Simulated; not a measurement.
## CdS (Greenockite, P6_3mc): optical mode 6 B1 against strain, fitted and tested on a withheld row

The database entry behind the starting cell differs from later determinations by our own check (about 0.35 % long), so it need not match the best structure at ambient conditions.

System: CdS (Greenockite, P6_3mc), 2 S and 2 Cd in the cell. From the study “CdS (Greenockite, P6_3mc) under uniaxial strain along c”.

Method: DFT LDA, scalar-relativistic, plane waves, PAW; PAW set soft_1. Settings shared by all rows: cutoff 420 eV. With the field response the log warns that the k mesh is coarse for the force constants too, so the frequencies are to be taken as unconverged. These are harmonic frequencies at zero temperature: anharmonic shifts, linewidths and thermal expansion are left out. The PAW files were made for PBE; the program adapts parts of them to the functional of the run, but their partial waves stay those of PBE, an approximation that was not tested in this session. Only the zone centre was solved, so an instability at another wavevector cannot show here.

Without the LO-TO term; optical modes are counted from below at rest and tracked from member to member by their patterns, and modes that stay within 0.3 cm⁻¹ of each other stand once; labels, where given, are those at rest; the edges not held and the atoms are relaxed in each cell.

Results; the value marked ? is withheld:

```csv
strain (%),optical mode 6 B1 (cm⁻¹)
-4,309.88
-3,309.78
-2,309.18
-1,?
0,306.79
1,305.03
2,302.95
3,300.58
4,297.88
```

Q: What optical mode 6 B1 should the row at strain = -1 % hold? Fit a suitable law to the other rows.

**Law.** A mode that keeps its pattern shifts smoothly with strain, linearly at first; a cubic holds the slope and its change. In symbols, ω = c0 + c1 x + c2 x² + c3 x³, x in %, with optical mode 6 B1 in cm⁻¹.

**Fit.** Least squares on 8 rows gives c0 = 306.794, c1 = -1.5777, c2 = -0.18149 and c3 = 0.0048713.

```csv
strain (%),computed,fit,computed − fit
-4,309.88,309.889,-0.009
-3,309.78,309.762,0.018
-2,309.18,309.184,-0.004
0,306.79,306.794,-0.004
1,305.03,305.040,-0.010
2,302.95,302.952,-0.002
3,300.58,300.559,0.021
4,297.88,297.891,-0.011
```

At zero strain the mode shifts by -1.58 cm⁻¹, or -0.514 %, for each percent of strain.

**Prediction.** At strain = -1 % the law predicts 308.185 cm⁻¹. The computed value is 308.18 cm⁻¹, within one unit of its last digit of the prediction. The row lies between fitted rows, so this is an interpolation. The miss is of the size of the rounding of the printed values.

Measured cost of this study's runs, whether or not they are used above (LDA, CdS, 4 atoms, cutoff 420 eV), all on 8 threads of Arm Neoverse N1, shared host:

| run | k-mesh | runs | wall time |
| --- | --- | --- | --- |
| cell relaxation | 9×9×4 | 1 | 14 s |
| cell relaxation | 15×15×8 | 9 | 19 s to 1.7 min each |
| DFPT phonons | 15×15×8 | 9 | 6 to 10 min each |

[Logs are printed without paths, hosts, clocks, repeated set-up lines and the standing remarks that a program may print on its own settings, such as how far it seeks lower states.]

[Hosts, paths, dates, database ids (printed as entryN), source tags and the programs' standing remarks are cut or masked in the printed files.]
